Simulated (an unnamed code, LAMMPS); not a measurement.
# Settings and their price: liquid furan at 340 K (162 atoms)

Density of this cell: 0.940 g/cm³. The cell holds 162 atoms: 72 C, 18 O and 72 H. Its edges and angles: a = 12.936 Å, b = 12.936 Å, c = 12.936 Å, α = 90.0°, β = 90.0°, γ = 90.0°. 18 furan placed at random, at 0.94 g/cm³; overlaps pushed apart, then 10 ps at 490 K with MMFF94 bonds, angles, torsions, charges and radii (Halgren, J. Comput. Chem. 17, 490 (1996)) in harmonic and 12-6 forms. Snapshot after 20 ps at 340 K and fixed volume.

Geometry: as built.

Reference run: Kohn-Sham DFT, PBE+D4, PAW (set soft_2), plane waves (unnamed code), cutoff 420 eV, Γ point, gaussian smearing of 0.025 eV.

| Item | Value |
| --- | --- |
| r.m.s. force component | 0.9583 eV/Å |
| pressure | 0.3723 GPa |
| gap (highest filled to lowest empty level) | 3.703 eV |
| SCF cycles | 11 |
| time | 17 s on 8 threads of Arm Neoverse V2, shared host |

**Question.** The same geometry is run again with each of these changes. How far do the results move, and how long does each run take?
- functional PBEsol+D4
- functional BLYP+D4
- support functions low
- own harder PAW set (930 eV)
- scf.n_extra_bands = 8 and total_charge = 1

Differences are against the plane-wave reference (Kohn-Sham DFT, PBE+D4, PAW (set soft_2), plane waves), whose r.m.s. force component is 0.958 eV/Å. Energies are set beside the reference only for runs with its functional, potentials and electron count. Times are for 8 threads of Arm Neoverse V2, shared host. The reference's time includes grids, which some other runs skip.

```tsv
run	Δ force, r.m.s. (meV/Å)	share of r.m.s. force (%)	Δ energy (meV/atom)	Δ pressure (GPa)	Δ gap (eV)	cycles	time	host memory (GiB)
reference	-	-	-	-	-	11	17 s	2.7
functional PBEsol+D4	164	17.1	-	-0.423	-0.0137	11	16 s	2.7
functional BLYP+D4	167	17.4	-	0.129	-0.0251	11	18 s	2.7
support functions low	4.79	0.500	-3.93	-0.0197	-0.001	12	75 s	3.8
own harder PAW set (930 eV)	15.9	1.66	-	0.0322	-8.0e-4	13	58 s	8.2
scf.n_extra_bands = 8 and total_charge = 1	57.8	6.03	-	-	-	23	20 s	2.1
```

Among the changes of functional, dispersion, potentials or spin set against this reference, functional BLYP+D4 moves the forces most, by 167 meV/Å r.m.s. (17 %). The setting support functions low changes forces by 4.8 meV/Å r.m.s. At 162 atoms the run with support functions low takes roughly 4.4 times the time of plane waves (whose run also made extra analyses, so the like-for-like ratio is larger), in 12 SCF cycles against 11. Differences between support functions and plane waves include what basis error the plane-wave run still has. 

[Logs are printed without paths, hosts, clocks, repeated set-up lines and the standing remarks that a program may print on its own settings, such as how far it seeks lower states.]

[Hosts, paths, dates, database ids (printed as entryN), source tags and the programs' standing remarks are cut or masked in the printed files.]

[The MMFF94 radii named for the starting cell were scaled by 0.96; in molecules described by MMFF94, hydrogen bound to N, O or S took a small fixed 12-6 site in their place.]
